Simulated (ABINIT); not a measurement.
**BaH2 (P6_3/mmc): G0W0 in ABINIT against the k mesh**

How does the gap of BaH2 (P6_3/mmc) converge in the k mesh?

Main program and level: ABINIT 10.8.3; PBEsol and many-body steps on it, plane waves.

## (1) Set-up

It takes space group P6_3/mmc (No. 194, hexagonal). Conventional cell: a = 4.462 Å, b = 4.462 Å, c = 6.055 Å, α = 90.00°, β = 90.00°, γ = 120.00°. Ba has 11 H at 2.58 to 3.03 Å nearest. H has 5 Ba at 2.58 to 3.03 Å and 6 H at 2.99 Å nearest. Nearest to H lie 6 Ba at 2.99 Å and 8 H at 2.99 to 3.03 Å. Farther neighbours are not listed.

The cell and positions are those that the Materials Project relaxed with its own functionals (PBE, PBE+U or r2SCAN), kept fixed. Spin-orbit coupling is left out unless a step names it.

## (2) Empty states on the mesh, 3×3×2 mesh, 539 bands

This step: ABINIT 10.8.3; DFT, PBEsol, plane waves, norm-conserving pseudopotentials.

The sums over transitions need many empty states on a uniform mesh; this step solves for them.

The input, run.abi:

```
acell 3*1.0 Angstrom
rprim 
  4.462025052349 0.000000000014 0.000000000000
  -2.231012526186 3.864227047650 0.000000000000
  0.000000000000 0.000000000000 6.055292590000
ntypat 2
znucl 56 1
natom 6
typat 1 1 2 2 2 2
xred 
  0.666666666667 0.333333333333 0.750000000000
  0.333333333333 0.666666666667 0.250000000000
  0.333333333333 0.666666666667 0.750000000000
  0.666666666667 0.333333333333 0.250000000000
  0.000000000000 0.000000000000 0.500000000000
  0.000000000000 0.000000000000 0.000000000000
pp_dirpath "pseudos"
pseudos "Ba.upf, H.upf"
ecut 32
ngkpt 3 3 2
nshiftk 1
shiftk 0 0 0
kptopt 1
chksymbreak 0
iscf -2
irdden 1
istwfk *1
nband 539
nbdbuf 48
tolwfr 1e-09
nstep 60
prtvol 0
indata_prefix "in"
outdata_prefix "out"
tmpdata_prefix "tmp"
```

Command:

```bash
$ OMP_NUM_THREADS=1 mpirun -n 4 abinit run.abi > log
```

Numbers of over 12 decimals in the logs are rounded to 6 here.

Log:

```text
.Version 10.8.3 of ABINIT. v10.8.2 released Aug 2026.

 Symmetries : space group P6_3/m m c (#194); Bravais hP (primitive hexag.)
[... echo of the input left out ...]
== DATASET  1 ==================================================================
-   mpi_nproc: 4, omp_nthreads: 1 (-1 if OMP is not activated)

--- !DatasetInfo
iteration_state: {dtset: 1, }
dimensions: {natom: 6, nkpt: 6, mband: 539, nsppol: 1, nspinor: 1, nspden: 1, mpw: 6126, }
cutoff_energies: {ecut:  32.0, pawecutdg:  -1.0, }
[...]
5.92995    5.94185    5.94217    5.94305    5.94325    5.94394    5.94465    5.95267
   5.95327    5.95381    5.96590    5.96720    5.97014    5.97351    5.97926    5.99001
   5.99261    5.99414    6.00044
 prteigrs : prtvol=0 or 1, do not print more k-points.

== END DATASET(S) ==============================================================
================================================================================

 -outvars: echo values of variables after computation  --------
            nband         539
             nkpt           6
          spgroup         194
 [... the other variables as echoed above ...]

 Calculation completed.
```

The job ended after 15 min (4 MPI ranks of Intel Xeon Platinum 8259CL at 2.50GHz (Skylake/Cascade Lake), shared host; peak memory 0.69 GiB).

This step gave:

```yaml
gap: 1.473 eV
k_of_the_valence_top: 0, 0, 0
k_of_the_conduction_bottom: 0.3333, 0.3333, 0.5
least_direct_gap: 2.725 eV
k_points_computed: 6
lowest_point_of_the_top_converged_band_above_the_valence_top: 147.9069 eV
```

On this mesh the gap is 1.473 eV.

The density comes from a self-consistent run that is not shown.

## (3) Empty states on the mesh, 3×3×1 mesh, 145 bands

run.abi, as its differences from that of step 2:

```diff
@@ -19,3 +19,3 @@
 ecut 32
-ngkpt 3 3 2
+ngkpt 3 3 1
 nshiftk 1
@@ -27,4 +27,4 @@
 istwfk *1
-nband 539
-nbdbuf 48
+nband 145
+nbdbuf 12
 tolwfr 1e-09
```

Command:

```bash
$ OMP_NUM_THREADS=1 mpirun -n 3 abinit run.abi > log
```

Log:

```text
.Version 10.8.3 of ABINIT. v10.8.2 released Aug 2026.

 Symmetries : space group P6_3/m m c (#194); Bravais hP (primitive hexag.)
[... echo of the input left out ...]
== DATASET  1 ==================================================================
-   mpi_nproc: 3, omp_nthreads: 1 (-1 if OMP is not activated)

--- !DatasetInfo
iteration_state: {dtset: 1, }
dimensions: {natom: 6, nkpt: 3, mband: 145, nsppol: 1, nspinor: 1, nspden: 1, mpw: 6123, }
cutoff_energies: {ecut:  32.0, pawecutdg:  -1.0, }
[...]
2.21814    2.23587    2.24100    2.24100    2.24906    2.28410    2.28410    2.31141
   2.32408    2.32408    2.32432    2.32888    2.36731    2.40466    2.40481    2.41707
   2.41851
 prteigrs : prtvol=0 or 1, do not print more k-points.

== END DATASET(S) ==============================================================
================================================================================

 -outvars: echo values of variables after computation  --------
            nband         145
             nkpt           3
          spgroup         194
 [... the other variables as echoed above ...]

 Calculation completed.
```

Wall time 44 s (3 MPI ranks); peak memory 0.32 GiB.

This step gave:

```
gap                                                           : 2.717 eV
k of the valence top                                          : 0, 0, 0
k of the conduction bottom                                    : 0.3333, 0, 0
least direct gap                                              : 2.725 eV
k points computed                                             : 3
lowest point of the top converged band, above the valence top : 55.1689 eV
```

On this mesh the gap is 2.717 eV.

## (4) Empty states on the mesh, 3×3×4 mesh, 145 bands

run.abi, as its differences from that of step 3:

```diff
@@ -19,3 +19,3 @@
 ecut 32
-ngkpt 3 3 1
+ngkpt 3 3 4
 nshiftk 1
```

Command:

```bash
$ OMP_NUM_THREADS=1 mpirun -n 4 abinit run.abi > log
```

Log:

```text
.Version 10.8.3 of ABINIT. v10.8.2 released Aug 2026.

 Symmetries : space group P6_3/m m c (#194); Bravais hP (primitive hexag.)
[... echo of the input left out ...]
== DATASET  1 ==================================================================
-   mpi_nproc: 4, omp_nthreads: 1 (-1 if OMP is not activated)

--- !DatasetInfo
iteration_state: {dtset: 1, }
dimensions: {natom: 6, nkpt: 9, mband: 145, nsppol: 1, nspinor: 1, nspden: 1, mpw: 6126, }
cutoff_energies: {ecut:  32.0, pawecutdg:  -1.0, }
[...]
2.21814    2.23587    2.24100    2.24100    2.24906    2.28410    2.28410    2.31141
   2.32408    2.32408    2.32432    2.32888    2.36731    2.40466    2.40481    2.41707
   2.41851
 prteigrs : prtvol=0 or 1, do not print more k-points.

== END DATASET(S) ==============================================================
================================================================================

 -outvars: echo values of variables after computation  --------
            nband         145
             nkpt           9
          spgroup         194
 [... the other variables as echoed above ...]

 Calculation completed.
```

It took 2.1 min on 4 MPI ranks; peak memory 0.47 GiB.

This step gave:

- gap: 1.473 eV
- k of the valence top: 0, 0, 0
- k of the conduction bottom: 0.3333, 0.3333, 0.5
- least direct gap: 2.542 eV
- k points computed: 9
- lowest point of the top converged band, above the valence top: 55.1689 eV

On this mesh the gap is 1.473 eV.

## (5) Empty states on the mesh, 6×6×4 mesh, 145 bands

run.abi, as its differences from that of step 4:

```diff
@@ -19,3 +19,3 @@
 ecut 32
-ngkpt 3 3 4
+ngkpt 6 6 4
 nshiftk 1
```

Log:

```text
.Version 10.8.3 of ABINIT. v10.8.2 released Aug 2026.

 Symmetries : space group P6_3/m m c (#194); Bravais hP (primitive hexag.)
[... echo of the input left out ...]
== DATASET  1 ==================================================================
-   mpi_nproc: 4, omp_nthreads: 1 (-1 if OMP is not activated)

--- !DatasetInfo
iteration_state: {dtset: 1, }
dimensions: {natom: 6, nkpt: 21, mband: 145, nsppol: 1, nspinor: 1, nspden: 1, mpw: 6126, }
cutoff_energies: {ecut:  32.0, pawecutdg:  -1.0, }
[...]
2.21814    2.23587    2.24100    2.24100    2.24906    2.28410    2.28410    2.31141
   2.32408    2.32408    2.32432    2.32888    2.36731    2.40466    2.40481    2.41707
   2.41851
 prteigrs : prtvol=0 or 1, do not print more k-points.

== END DATASET(S) ==============================================================
================================================================================

 -outvars: echo values of variables after computation  --------
            nband         145
             nkpt          21
          spgroup         194
 [... the other variables as echoed above ...]

 Calculation completed.
```

Run time: 4.5 min. Hardware: 4 MPI ranks; peak memory 0.65 GiB; 18 min of CPU time.

This step gave:

* gap: 1.473 eV
* k of the valence top: 0, 0, 0
* k of the conduction bottom: 0.3333, 0.3333, 0.5
* least direct gap: 2.542 eV
* k points computed: 21
* lowest point of the top converged band, above the valence top: 54.8266 eV

On this mesh the gap is 1.473 eV.

## (6) Screening, 3×3×1 mesh, 133 bands, screening to 130.6 eV

The RPA dielectric matrix is built and inverted for each q.

This step: RPA screening on PBEsol, plane waves, norm-conserving pseudopotentials.

run.abi, as its differences from that of step 5:

```diff
@@ -19,3 +19,3 @@
 ecut 32
-ngkpt 6 6 4
+ngkpt 3 3 1
 nshiftk 1
@@ -24,10 +24,11 @@
 chksymbreak 0
-iscf -2
-irdden 1
 istwfk *1
-nband 145
-nbdbuf 12
-tolwfr 1e-09
-nstep 60
-prtvol 0
+occopt 1
+irdwfk 1
+optdriver 3
+nband 133
+ecuteps 4.8
+inclvkb 2
+awtr 1
+symchi 1
 indata_prefix "in"
```

Log:

```text
.Version 10.8.3 of ABINIT. v10.8.2 released Aug 2026.

 Symmetries : space group P6_3/m m c (#194); Bravais hP (primitive hexag.)
[... echo of the input left out ...]
== DATASET  1 ==================================================================
-   mpi_nproc: 4, omp_nthreads: 1 (-1 if OMP is not activated)

--- !DatasetInfo
iteration_state: {dtset: 1, }
dimensions: {natom: 6, nkpt: 3, mband: 133, nsppol: 1, nspinor: 1, nspden: 1, mpw: 6123, }
cutoff_energies: {ecut:  32.0, pawecutdg:  -1.0, }
electrons: {nelect:   2.40000000E+01, charge:   0.00000000E+00, occopt:   1.00000000E+00, tsmear:   1.00000000E-02, }

 SCREENING: Calculation of the susceptibility and dielectric matrices

 Based on a program developped by R.W. Godby, V. Olevano, G. Onida, and L. Reining.
 Incorporated in ABINIT by V. Olevano, G.-M. Rignanese, and M. Torrent.
.Using double precision arithmetic ; gwpc =  8

[... cell and pseudopotentials left out ...]
--------------------------------------------------------------------------------

 ==== K-mesh for the wavefunctions ====
 Number of points in the irreducible wedge :     3
[... list of points left out ...]
 Together with 24 symmetry operations and time-reversal symmetry
 yields     9 points in the full Brillouin Zone.

 ==== Q-mesh for the screening function ====
 Number of points in the irreducible wedge :     3
[... list of points left out ...]
 Together with 24 symmetry operations and time-reversal symmetry
 yields     9 points in the full Brillouin Zone.

 setmesh: FFT mesh size selected  =    32x   32x   48
          total number of points  =        49152

 vcoul_init : cutoff-mode = AUXILIARY_FUNCTION
 q-points for optical limit:   1
     1)      0.000010    0.000020    0.000030

- screening: taking advantage of time-reversal symmetry
- Maximum band index for partially occupied states nbvw = 12
- Remaining bands to be divided among processors   nbcw = 121
- Number of bands treated by each node ~30

 Number of electrons calculated from density =   24.0000; Expected =   24.0000
 average of density, n =  0.034063
 r_s =    1.9137
 omega_plasma =   17.8032 [eV]

 calculating chi0 at frequencies [eV] :
  1    0.000000E+00    0.000000E+00
  2    0.000000E+00    1.780320E+01

--------------------------------------------------------------------------------
  q-point number  1        q = ( 0.000000, 0.000000, 0.000000) [r.l.u.]
--------------------------------------------------------------------------------
[... chi0 elements left out ...]
 For q-point:  0.000010 0.000020 0.000030
  dielectric constant =   5.1776
  dielectric constant without local fields =   5.7633

  Average fulfillment of the sum rule on Im[epsilon] for q-point    1 :     89.39  [%]
[... wings left out ...]
  q-point number  2        q = ( 0.333333, 0.000000, 0.000000) [r.l.u.]
--------------------------------------------------------------------------------
[... chi0 elements left out ...]
  Average fulfillment of the sum rule on Im[epsilon] for q-point    2 :     94.79  [%]

 [... 1 further q-points ...]
```

Run time: 16 s. Hardware: 4 MPI ranks; peak memory 0.88 GiB.

This step gave:

```
ε∞ with local fields, on this mesh, along the program's q direction : 5.178
the same without local fields                                       : 5.763
plasma frequency                                                    : 17.80 eV
plane waves in the screening matrix                                 : 329
```

Local fields lower ε∞ by 10 %. On a Γ-centred mesh this coarse the value itself is usually too large, while a short band sum pulls it down.

## (7) 3×3×1

This step: G0W0 on PBEsol, plane waves, norm-conserving pseudopotentials.

run.abi, as its differences from that of step 6:

```diff
@@ -27,8 +27,17 @@
 irdwfk 1
-optdriver 3
+optdriver 4
 nband 133
+gwcalctyp 0
+ecutsigx 32
+symsigma 1
+nkptgw 2
+kptgw 
+  0.0000000000 0.0000000000 0.0000000000
+  0.3333333333 0.0000000000 0.0000000000
+bdgw 
+  11 14
+  11 14
 ecuteps 4.8
-inclvkb 2
-awtr 1
-symchi 1
+irdscr 1
+ppmodel 1
 indata_prefix "in"
```

Log:

```text
.Version 10.8.3 of ABINIT. v10.8.2 released Aug 2026.

 Symmetries : space group P6_3/m m c (#194); Bravais hP (primitive hexag.)
[... echo of the input left out ...]
== DATASET  1 ==================================================================
-   mpi_nproc: 4, omp_nthreads: 1 (-1 if OMP is not activated)

--- !DatasetInfo
iteration_state: {dtset: 1, }
dimensions: {natom: 6, nkpt: 3, mband: 133, nsppol: 1, nspinor: 1, nspden: 1, mpw: 6123, }
cutoff_energies: {ecut:  32.0, pawecutdg:  -1.0, }
electrons: {nelect:   2.40000000E+01, charge:   0.00000000E+00, occopt:   1.00000000E+00, tsmear:   1.00000000E-02, }

 SIGMA: Calculation of the GW corrections

 Based on a program developped by R.W. Godby, V. Olevano, G. Onida, and L. Reining.
 Incorporated in ABINIT by V. Olevano, G.-M. Rignanese, and M. Torrent.
.Using double precision arithmetic ; gwpc =  8

[... cell and pseudopotentials left out ...]
--------------------------------------------------------------------------------

 ==== K-mesh for the wavefunctions ====
 Number of points in the irreducible wedge :     3
[... list of points left out ...]
 Together with 24 symmetry operations and time-reversal symmetry
 yields     9 points in the full Brillouin Zone.

 ==== Q-mesh for screening function ====
 Number of points in the irreducible wedge :     3
[... list of points left out ...]
 Together with 24 symmetry operations and time-reversal symmetry
 yields     9 points in the full Brillouin Zone.

 vcoul_init : cutoff-mode = AUXILIARY_FUNCTION
 q-points for optical limit:   1
     1)      0.000010    0.000020    0.000030
 setmesh: FFT mesh size selected  =    40x   40x   60
          total number of points  =        96000

 Number of electrons calculated from density =   24.0000; Expected =   24.0000
 average of density, n =  0.034063
 r_s =    1.9137
 omega_plasma =   17.8032 [eV]

 === KS Band Gaps ===
  >>>> For spin  1
   Minimum direct gap =   2.7256 [eV], located at k-point      :   0.0000  0.0000  0.0000
   Fundamental gap    =   2.7175 [eV], Top of valence bands at :   0.0000  0.0000  0.0000
                                       Bottom of conduction at :   0.3333  0.0000  0.0000
 SIGMA fundamental parameters:
 PLASMON POLE MODEL  1
 number of plane-waves for SigmaX                 6089
 number of plane-waves for SigmaC and W            329
 number of plane-waves for wavefunctions          6089
 number of bands                                   133
 number of independent spin polarizations            1
 number of spinorial components                      1
 number of k-points in IBZ                           3
 number of q-points in IBZ                           3
 number of symmetry operations                      24
 number of k-points in BZ                            9
 number of q-points in BZ                            9
 number of frequencies for dSigma/dE                 9
 frequency step for dSigma/dE [eV]                0.25
 number of omega for Sigma on real axis              0
 max omega for Sigma on real axis  [eV]           0.00
 zcut for avoiding poles [eV]                     0.10

 EPSILON^-1 parameters (SCR file):
 dimension of the eps^-1 matrix on file            329
 dimension of the eps^-1 matrix used               329
 number of plane-waves for wavefunctions          6089
 number of bands                                   133
 number of q-points in IBZ                           3
 number of frequencies                               2
 number of real frequencies                          1
 number of imag frequencies                          1

 matrix elements of self-energy operator (all in [eV])

 Perturbative Calculation

--- !SelfEnergy_ee
iteration_state: {dtset: 1, }
kpoint     : [   0.000,    0.000,    0.000, ]
spin       : 1
KS_gap     :    2.726
QP_gap     :    4.322
Delta_QP_KS:    1.597
data: !SigmaeeData |
     Band     E0 <VxcDFT>   SigX SigC(E0)      Z dSigC/dE  Sig(E)    E-E0       E
       11   3.623 -10.656 -13.648   1.832   0.774  -0.291 -11.554  -0.897   2.726
       12   4.131 -10.740 -13.360   1.526   0.780  -0.282 -11.593  -0.854   3.277
       13   6.857  -9.218  -4.833  -3.476   0.817  -0.223  -8.475   0.743   7.599
       14   6.857  -9.218  -4.833  -3.476   0.817  -0.223  -8.475   0.743   7.599

--- !SelfEnergy_ee
iteration_state: {dtset: 1, }
kpoint     : [   0.333,    0.000,    0.000, ]
spin       : 1
KS_gap     :    4.048
QP_gap     :    5.744
Delta_QP_KS:    1.696
data: !SigmaeeData |
     Band     E0 <VxcDFT>   SigX SigC(E0)      Z dSigC/dE  Sig(E)    E-E0       E
       11   2.523 -10.338 -13.362   1.876   0.776  -0.289 -11.229  -0.891   1.632
       12   2.801 -10.089 -13.133   1.894   0.771  -0.296 -10.976  -0.887   1.914
       13   6.849  -9.329  -4.560  -3.771   0.811  -0.233  -8.519   0.809   7.658
       14   7.398  -8.869  -4.241  -3.744   0.814  -0.228  -8.149   0.720   8.119

== END DATASET(S) ==============================================================
================================================================================

 -outvars: echo values of variables after computation  --------
           etotal      0.0000000000E+00
            nband         133
             nkpt           3
          spgroup         194
 [... the other variables as echoed above ...]

 Calculation completed.
```

Run time: 13 s. Hardware: 4 MPI ranks; peak memory 0.84 GiB; 51 s of CPU time.

Numbers from this step:

```
G0W0 gap on the points computed              : 4.322 eV
starting gap on the mesh                     : 2.717 eV
k of the valence top                         : 0, 0, 0
k of the conduction bottom                   : 0, 0, 0
Z at the valence top                         : 0.78
Z at the conduction bottom                   : 0.817
least direct G0W0 gap on the computed points : 4.322 eV
```

(Continued in part 2 of 2.)

[Paths, hosts, dates, memory and timing lines, banners, echoed tables and standing remarks are left out of the program output.]

[Logs are printed without paths, hosts, clocks, repeated set-up lines and the standing remarks that a program may print on its own settings, such as how far it seeks lower states.]

[Runs of the session that timed out or met a known fault of the program may be left out.]

[Hosts, paths, dates, database ids (printed as entryN), source tags and the programs' standing remarks are cut or masked in the printed files.]

[G0W0 gaps are taken among the corrected bands and points alone; a level outside them can change the order at an edge.]

[Where the unnamed code stands beside ABINIT at settings called matched, ABINIT's density can come from a denser mesh and the files from another edition; pairs whose starting gaps differed by over 0.03 eV were left out, so agreement reads better than it is.]
